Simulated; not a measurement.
# The (100) face of CsCl-type HfRu (6-atom slab): surface electronic structure, part 2 of 2

How far below the vacuum do the levels of the (100) face of CsCl-type HfRu (6-atom slab) lie, and where along the normal do they sit? Spin–orbit coupling is left out of the bands unless a step names it.

DFT, PBEsol, plane-wave PAW, default files, scalar-relativistic (the session's first sound run).

So far, work function, upper face (eV): step 3 (relaxation) 4.17.

## (4) Layer-resolved bands, DOS and potential (continued)

From the Fermi level. Planar mean, electrostatic potential against z:

| z (Å) | planar mean, electrostatic potential (eV) |
| --- | --- |
| 0.0 | 4.13 |
| 0.5 | 4.12 |
| 1.0 | 4.12 |
| 1.5 | 4.12 |
| 2.0 | 4.12 |
| 2.5 | 4.12 |
| 3.0 | 4.12 |
| 3.5 | 4.12 |
| 4.0 | 4.10 |
| 4.5 | 4.06 |
| 5.0 | 3.91 |
| 5.5 | 3.38 |
| 6.0 | 1.42 |
| 6.5 | -7.33 |
| 7.0 | -15.4 |
| 7.5 | -9.62 |
| 8.0 | -7.30 |
| 8.5 | -10.7 |
| 9.0 | -9.86 |
| 9.5 | -7.55 |
| 10.0 | -14.9 |
| 10.5 | -14.7 |
| 11.0 | -8.17 |
| 11.5 | -10.6 |
| 12.0 | -10.9 |
| 12.5 | -7.25 |
| 13.0 | -11.3 |
| 13.5 | -17.1 |
| 14.0 | -11.5 |
| 14.5 | -10.6 |
| 15.0 | -11.5 |
| 15.5 | -7.52 |
| 16.0 | -0.869 |
| 16.5 | 2.13 |
| 17.0 | 3.35 |
| 17.5 | 3.85 |
| 18.0 | 4.03 |
| 18.5 | 4.10 |
| 19.0 | 4.12 |
| 19.5 | 4.13 |
| 20.0 | 4.13 |
| 20.5 | 4.13 |
| 21.0 | 4.13 |
| 21.5 | 4.13 |

Shapes are the site's partial DOS without matrix elements, which overweights lines from ligand s bands. Intensity against emission energy less the core level's binding energy, zero at the Fermi level; read off at these points; values in % of the unpolarised maximum:

| emission energy less the core level's binding energy (eV) | Hf L-beta5 | Ru L-beta2 |
| --- | --- | --- |
| -29.0 | 1.11 | 0.289 |
| -28.0 | 1.19 | 0.305 |
| -27.0 | 1.28 | 0.327 |
| -26.0 | 1.39 | 0.353 |
| -25.0 | 1.52 | 0.384 |
| -24.0 | 1.66 | 0.420 |
| -23.0 | 1.82 | 0.462 |
| -22.0 | 2.02 | 0.511 |
| -21.0 | 2.24 | 0.568 |
| -20.0 | 2.51 | 0.635 |
| -19.0 | 2.82 | 0.716 |
| -18.0 | 3.20 | 0.813 |
| -17.0 | 3.66 | 0.932 |
| -16.0 | 4.23 | 1.08 |
| -15.0 | 4.94 | 1.27 |
| -14.0 | 5.85 | 1.52 |
| -13.0 | 7.02 | 1.87 |
| -12.0 | 8.56 | 2.33 |
| -11.0 | 10.6 | 2.87 |
| -10.0 | 13.6 | 3.63 |
| -9.0 | 17.8 | 4.87 |
| -8.0 | 24.3 | 6.98 |
| -7.0 | 34.2 | 11.0 |
| -6.0 | 49.2 | 19.6 |
| -5.0 | 68.7 | 39.1 |
| -4.0 | 87.7 | 67.5 |
| -3.0 | 98.9 | 92.0 |
| -2.6 | 100.0 | 98.0 |
| -2.3 | 99.5 | 99.9 |
| -2.0 | 97.8 | 99.0 |
| -1.0 | 85.2 | 80.1 |
| 0.0 | 66.3 | 48.9 |
| 1.0 | 47.2 | 22.5 |

Shapes are the site's partial DOS without matrix elements, which overweights lines from ligand s bands. Emission peaks, by row:

| line | energy (eV) | height (%) |
| --- | --- | --- |
| Hf L-beta5 | -2.6 | 100 |
| Ru L-beta2 | -2.25 | 100 |

The spectra weight each projected shell by its atomic cross section (Dirac–Hartree–Slater) and angular factor, for linear light with the analyser at 30° from the polarisation. Broadening, on top of any smearing of the DOS itself: a Gaussian of 0.6 eV and a Lorentzian of 0.1 eV plus 0.05 times the binding energy (full widths), Fermi edge at 300 K. Each atom is damped by exp[−depth/(λ cos θ)], θ = 45° from the normal, λ from the universal curve. Curves are cut 10 eV under the photon energy, above any shell that the free atom's threshold puts out of reach, or at the lower edge of the window: 10.6 eV at 21.2 eV, 30 eV at 150 eV, 30 eV at 250 eV, 30 eV at 1486.7 eV and 30 eV at 9251.7 eV. A star in tables and legends marks shells that hold the states left over by the projection (0.6 % of the filled ones), a stand-in for orbitals that the files don't project on. Dipole terms alone, which is rough above 3 keV; no background, satellites or final-state effects.

Share of each shell in the spectrum's area (%), by photon energy:

| shell | 21.2 eV | 150 eV | 250 eV | 1486.7 eV | 9251.7 eV |
| --- | --- | --- | --- | --- | --- |
| Hf 6s | 0.0 | 0.1 | 0.1 | 0.2 | 6.1 |
| Hf 5p | 0.0 | 0.0 | 0.0 | 0.3 | 6.8 |
| Hf 5d | 40.7 | 0.4 | 0.1 | 2.7 | 16.1 |
| Hf 4f | 0.0 | 96.3 | 94.1 | 88.7 | 55.5 |
| Ru 5s | 0.1 | 0.1 | 0.1 | 0.2 | 4.4 |
| Ru 4d | 59.0 | 3.0 | 5.6 | 7.9 | 10.7 |

The window's lower edge cuts through Hf 5p, so the shares at energies that reach it are artefacts of the cut.

Cross sections used, in Mb an electron:

| shell | 21.2 eV | 150 eV | 250 eV | 1486.7 eV | 9251.7 eV |
| --- | --- | --- | --- | --- | --- |
| Hf 6s | 0.019 | 0.0051 | 0.0028 | 2.0e-4 | 7.6e-6 |
| Hf 5p | - | 0.038 | 0.021 | 0.0023 | 6.4e-5 |
| Hf 5d | 4.4 | 0.0071 | 0.0046 | 1.0e-3 | 7.9e-6 |
| Hf 4f | - | 0.50 | 0.41 | 0.0073 | 6.5e-6 |
| Ru 5s | 0.017 | 0.0090 | 0.0045 | 2.4e-4 | 6.5e-6 |
| Ru 4d | 3.8 | 0.047 | 0.050 | 0.0013 | 2.5e-6 |

Regions along c: top from 12.6 to 18.9 Å, middle from 9.4 to 12.6 Å, bottom from 3.0 to 9.4 Å.

States with weight above 0.08 nearest the zero at M of the zone, within the window kept, -7.5 to 1.7 eV (levels that the program groups as degenerate share a row):

| E (eV) | weight, total | weight, top | weight, middle | weight, bottom |
| --- | --- | --- | --- | --- |
| -2.04 | 1.00 | 0.47 | 0.32 | 0.20 |
| -1.96 | 2.00 | 0.16 | 0.28 | 1.56 |
| -1.39 | 2.00 | 1.05 | 0.47 | 0.48 |
| -0.24 | 1.00 | 0.99 | 0.01 | 0.00 |
| -0.08 | 2.00 | 0.53 | 0.95 | 0.52 |
| 0.10 | 1.00 | 0.00 | 0.98 | 0.01 |
| 0.23 | 1.00 | 0.64 | 0.21 | 0.15 |
| 0.54 | 1.00 | 0.26 | 0.52 | 0.21 |
| 1.00 | 1.00 | 0.00 | 0.27 | 0.72 |
| 1.14 | 1.00 | 0.00 | 0.00 | 1.00 |

States with weight above 0.08 nearest the zero at Γ of the zone, within the window kept, -7.5 to 1.7 eV (levels that the program groups as degenerate share a row):

| E (eV) | weight, total | weight, top | weight, middle | weight, bottom |
| --- | --- | --- | --- | --- |
| -1.78 | 1.00 | 0.84 | 0.15 | 0.01 |
| -1.62 | 2.00 | 0.04 | 1.75 | 0.21 |
| -1.24 | 1.00 | 0.12 | 0.81 | 0.07 |
| -0.59 | 1.00 | 0.51 | 0.37 | 0.11 |
| -0.45 | 2.00 | 0.00 | 0.02 | 1.98 |
| -0.15 | 1.00 | 0.82 | 0.03 | 0.14 |
| 0.01 | 1.00 | 0.16 | 0.04 | 0.80 |
| 0.17 | 1.00 | 0.00 | 0.03 | 0.97 |
| 0.77 | 1.00 | 0.43 | 0.18 | 0.38 |
| 1.71 | 2.00 | 1.09 | 0.75 | 0.15 |

States with weight above 0.08 nearest the zero at X of the zone, within the window kept, -7.5 to 1.7 eV (levels that the program groups as degenerate share a row):

| E (eV) | weight, total | weight, top | weight, middle | weight, bottom |
| --- | --- | --- | --- | --- |
| -0.84 | 1.00 | 0.28 | 0.39 | 0.33 |
| -0.78 | 1.00 | 0.00 | 0.07 | 0.93 |
| -0.54 | 1.00 | 0.05 | 0.19 | 0.77 |
| -0.46 | 1.00 | 0.39 | 0.21 | 0.40 |
| -0.29 | 1.00 | 0.38 | 0.37 | 0.25 |
| 0.25 | 1.00 | 0.63 | 0.21 | 0.15 |
| 0.51 | 1.00 | 0.58 | 0.41 | 0.02 |
| 0.95 | 1.00 | 0.35 | 0.47 | 0.19 |
| 1.11 | 1.00 | 0.13 | 0.25 | 0.62 |
| 1.36 | 1.00 | 0.47 | 0.14 | 0.38 |

The largest force component on a free atom is 0.043 eV/Å, a little over the usual target of 0.03 eV/Å. The work function differs by 0.03 eV from that of the relaxation's coarser mesh, a measure of the mesh error. At the Fermi level the DOS is 4.05 states/eV a cell, and on the broadened curves Ru 4d holds 45 % of the total there.

## (5) With LDA

This step: DFT, LDA, plane-wave PAW, default files, scalar-relativistic.

The run is repeated with LDA on the same cell, to see how much the levels hang on the functional.

File input.yaml:

```yaml
crystal:
  lattice:
    - [3.233, 0.0, 0.0]
    - [0.0, 3.233, 0.0]
    - [0.0, 0.0, 22.0825]
  atoms:
    - { symbol: Hf, position: [1.0, 1.0, 0.6755842006] }
    - { symbol: Ru, position: [0.5, 0.5, 0.6093437913] }
    - { symbol: Hf, position: [1.0, 1.0, 0.5341884992] }
    - { symbol: Ru, position: [0.5, 0.5, 0.4635913505] }
    - { symbol: Hf, position: [1.0, 1.0, 0.390195856] }
    - { symbol: Ru, position: [0.5, 0.5, 0.316993094] }
kpoints:
  mp_grid: { grid: [12, 12, 1] }
scf:
  occupations: { method: fermi_dirac, width: 0.05 }
  n_extra_bands: 8
hamiltonian:
  xc: lda
  pseudopotentials: { kind: paw }
output:
  forces: true
  write_potential: true
  volumetric_format: []
  eigenstates:
    kpoints:
      - [0.5, 0.5, 0.0]
      - [0.475, 0.475, 0.0]
      - [0.45, 0.45, 0.0]
      - [0.425, 0.425, 0.0]
      - [0.4, 0.4, 0.0]
      - [0.375, 0.375, 0.0]
      # [... 40 more points ...]
      - [0.5, 0.42857143, 0.0]
      - [0.5, 0.46428571, 0.0]
    e_range: [-8.0, 4.0]
    unfold:
      supercell_matrix: [[1, 0, 0], [0, 1, 0], [0, 0, 1]]
      layers:
        axis: 3
        edges: [0.135854, 0.426893, 0.426993, 0.571666, 0.571766, 0.856723]
efield:
  axis: 3
  dipole_correction: true
```

The run is started by

```console
> dft run input.yaml --threads 4 --pin off --max-ram 14336MiB --backend cpu --events-out ev --progress --plain --runs-dir out
```

Elapsed: 36 s, on 4 threads of Arm Neoverse V2, shared host; peak memory 0.9 GiB.

This step gave:

- free energy: -63705.1098 eV
- energy at zero smearing: -63705.0946 eV
- smearing term TS: 0.03045 eV
- Fermi energy: 7.497 eV
- work function, upper face: 4.237 eV
- work function, lower face: 4.421 eV

A(k,E), total over k along the path and E. Zero: Fermi level.

Ten even steps from '_' (0.0 eV⁻¹) to '@' (9.2 eV⁻¹), each cell a mean:
```
__..::==**++++++++==++**##**--::--====--------====--==::..__
....::------::..::::....__..::--::::--==--==++==++++==--....
--++++++++==--::......::::::::..::--::::----------====--==--
==++++==::::::----::::......::----::::::--------==----++++==
**--..::::____..::==++++++++++==......--::::----::::----==**
::--____::--::::--==++******++==++++**++******====----::::::
__..::____..::----::..........::::--==--==--::::::--::....__
==--::==------::..::----------::----::::....::::::--++==--==
++**%%**++++====++****%%%%%%##**##++======--====**==--++**++
==--==++==::--++++++==::..::==**----==----======----========
..::--++##@@##**++==--::::::::..==**++==------::----==--::..
%%##**++++====::..__..........::--::--++++++++++++++++**##%%
------====++++====::::......::..__::..__......::--==++==----
......::::::--====--::------::----::::----==++++++==::......
::::::..____....::++==------======--::::::::..::--::::::::::
::::........__..____..------::..__::----------..______..::::
____________..__....____________........____________________
______________..__....______....__..________________________
________________..____......____..__________________________
__________________..__________..____________________________
____________________..______..______________________________
______________________......________________________________
```
Columns: k along the path (Å⁻¹) from 0 to 3.32; rows upwards: E (eV) from -7.7 to 1.92.

Peaks of A(k,E) at the labelled points: for each region the eleven nearest the zero at most, each over 6 % of that point's highest, and the highest may be left out; weight and spread sum the levels within three half widths or 0.3 eV, so near peaks share levels. Peaks of the spectral function, the first 40 of 127 rows:

| point | weight on | E (eV) | A (1/eV) | weight near the peak | rms spread of levels (eV) |
| --- | --- | --- | --- | --- | --- |
| M | total | -2.98 | 9.152 | 5 | 0.132 |
| M | total | -2.18 | 5.833 | 4 | 0.102 |
| M | total | -1.96 | 10.59 | 4 | 0.102 |
| M | total | -1.36 | 8.337 | 2 | 0 |
| M | total | -0.22 | 5.652 | 3 | 0.093 |
| M | total | -0.04 | 10.13 | 5 | 0.154 |
| M | total | 0.2 | 6.367 | 4 | 0.11 |
| M | total | 0.52 | 4.832 | 2 | 0.15 |
| M | total | 1 | 5.295 | 2 | 0.071 |
| M | total | 1.12 | 5.246 | 2 | 0.071 |
| M | top | -4.86 | 2.296 | 0.559 | 0 |
| M | top | -4.54 | 1.12 | 0.235 | 0 |
| M | top | -3.74 | 1.777 | 0.388 | 0 |
| M | top | -3.24 | 7.71 | 2.055 | 0.058 |
| M | top | -2.02 | 2.355 | 0.657 | 0.043 |
| M | top | -1.36 | 4.225 | 1.038 | 0 |
| M | top | -0.24 | 4.349 | 1.519 | 0.094 |
| M | top | -0.04 | 2.943 | 2.16 | 0.196 |
| M | top | 0.22 | 2.935 | 1.174 | 0.131 |
| M | top | 0.52 | 1.332 | 0.899 | 0.136 |
| M | middle | -4.54 | 2.421 | 0.576 | 0 |
| M | middle | -3.74 | 2.098 | 0.487 | 0 |
| M | middle | -3.24 | 2.623 | 2.094 | 0.115 |
| M | middle | -2.98 | 6.48 | 2.094 | 0.115 |
| M | middle | -2 | 2.067 | 0.722 | 0.084 |
| M | middle | -1.36 | 1.955 | 0.466 | 0 |
| M | middle | -0.02 | 4.977 | 2.143 | 0.088 |
| M | middle | 0.08 | 5.265 | 2.129 | 0.086 |
| M | middle | 0.52 | 2.394 | 0.731 | 0.135 |
| M | middle | 0.98 | 1.217 | 0.272 | 0.005 |
| M | bottom | -3.26 | 2.234 | 0.848 | 0.141 |
| M | bottom | -2.98 | 1.536 | 0.848 | 0.141 |
| M | bottom | -2.18 | 4.286 | 2.62 | 0.115 |
| M | bottom | -1.94 | 6.907 | 2.62 | 0.115 |
| M | bottom | -1.36 | 2.153 | 0.495 | 0 |
| M | bottom | -0.04 | 2.246 | 0.695 | 0.11 |
| M | bottom | 0.22 | 0.953 | 0.695 | 0.11 |
| M | bottom | 0.52 | 1.103 | 0.369 | 0.148 |
| M | bottom | 1 | 3.979 | 1.725 | 0.07 |
| M | bottom | 1.12 | 4.748 | 1.725 | 0.07 |

The planar mean, electrostatic potential oscillates, so the rows of the table below give means over windows of 1.62 Å about each position, cut where the curve ends. Its maxima inside the range that stand out by 2 % of the span (Å: eV): 7.8: -6.17, 9.4: -6.95, 11.0: -7.81, 12.7: -6.67, 14.3: -9.57. Its minima: 7.1: -15.4, 8.7: -10.8, 10.3: -16.6, 11.8: -11.1, 13.5: -17.0, 14.9: -11.5.

From the Fermi level. Planar mean, electrostatic potential against z; means over each step:

z (Å), planar mean, electrostatic potential (eV) and a bar from the least value:
```
     0.81        4.4 ##############################
     2.43        4.4 ##############################
     4.05        4.4 ##############################
     5.67        2.0 ##########################
     7.29      -10.6 ####
     8.91       -9.2 #######
    10.53      -12.2 #
    12.15       -9.4 ######
    13.77      -13.1 
    15.39       -7.1 ##########
    17.01        3.2 ############################
    18.63        4.2 ##############################
    20.25        4.2 ##############################
    21.87        4.3 ##############################
```

The two runs compared:

| quantity | this run | base run | difference |
| --- | --- | --- | --- |
| work function, upper face (eV) | 4.2374 | 4.132 | 0.105 |
| work function, lower face (eV) | 4.4215 | 4.1212 | 0.300 |

The two runs differ clearly in the work function, lower face: 4.42 eV against 4.12 eV.

## (6) Summary of results

```json
{"work function": "4.13 eV", "states held at the top": "-0.15 eV at Γ (82 % in the top region); -0.24 eV at M (99 % in the top region)", "Ru 4d centre of the filled part above −10 eV, from the plotted curve, middle": "-2.70 eV", "Hf 5d centre of the filled part above −10 eV, from the plotted curve, layer 1": "-2.31 eV", "Hf 5d centre of the filled part above −10 eV, from the plotted curve, layer 3": "-2.97 eV"}
```

**Reading.** The Fermi level of the (100) face of CsCl-type HfRu (6-atom slab) lies 4.13 eV below the vacuum. 2 levels of weight over 0.3 between −3.0 and 1.7 eV at the labelled points keep to the outer layers (over 60 % in the top region, under 6 % in the middle), as surface states do (in so thin a slab a quantum-well level with a node in the middle can look the same); of these the nearest to the zero is at -0.15 eV (Γ). At 21.2 eV the valence spectrum has its highest listed peaks within 10.2 eV at 0.5 eV (Ru 4d), 2.1 eV (Ru 4d) and 2.8 eV (Ru 4d). At 1486.7 eV the valence spectrum has its highest listed peak within 13 eV at 11.8 eV (Hf 4f). The shell named is the one with most of the intensity, cross sections included, not always the one with most states there. With LDA, the work function moves from 4.13 to 4.24 eV. Semilocal functionals put filled localised shells such as Hf 4f too near the top of the filled states. The window's lower edge cuts through the Hf 5p line, so its counts, centres and shares of the area are artefacts of the cut. Small or evenly spaced maxima in the DOS and spectra can be ripples of the k-mesh or the slab's few quantum-well levels. Spin–orbit coupling is left out, which matters for the heavy atoms here. The slab's own atoms span 7.9 Å, so bulk bands appear as a few quantum-well levels, and states of the two faces can mix. The program warns of density or levels in the vacuum in some of these runs, so vacuum levels and energy differences can be a little off.

[Logs are printed without paths, hosts, clocks, repeated set-up lines and the standing remarks that a program may print on its own settings, such as how far it seeks lower states.]

[Hosts, paths, dates, database ids (printed as entryN), source tags and the programs' standing remarks are cut or masked in the printed files.]

[Maps of the electrostatic potential energy from the program leave out the sawtooth potential of an applied field or a dipole correction, so their vacuum need not be flat; work functions include it.]
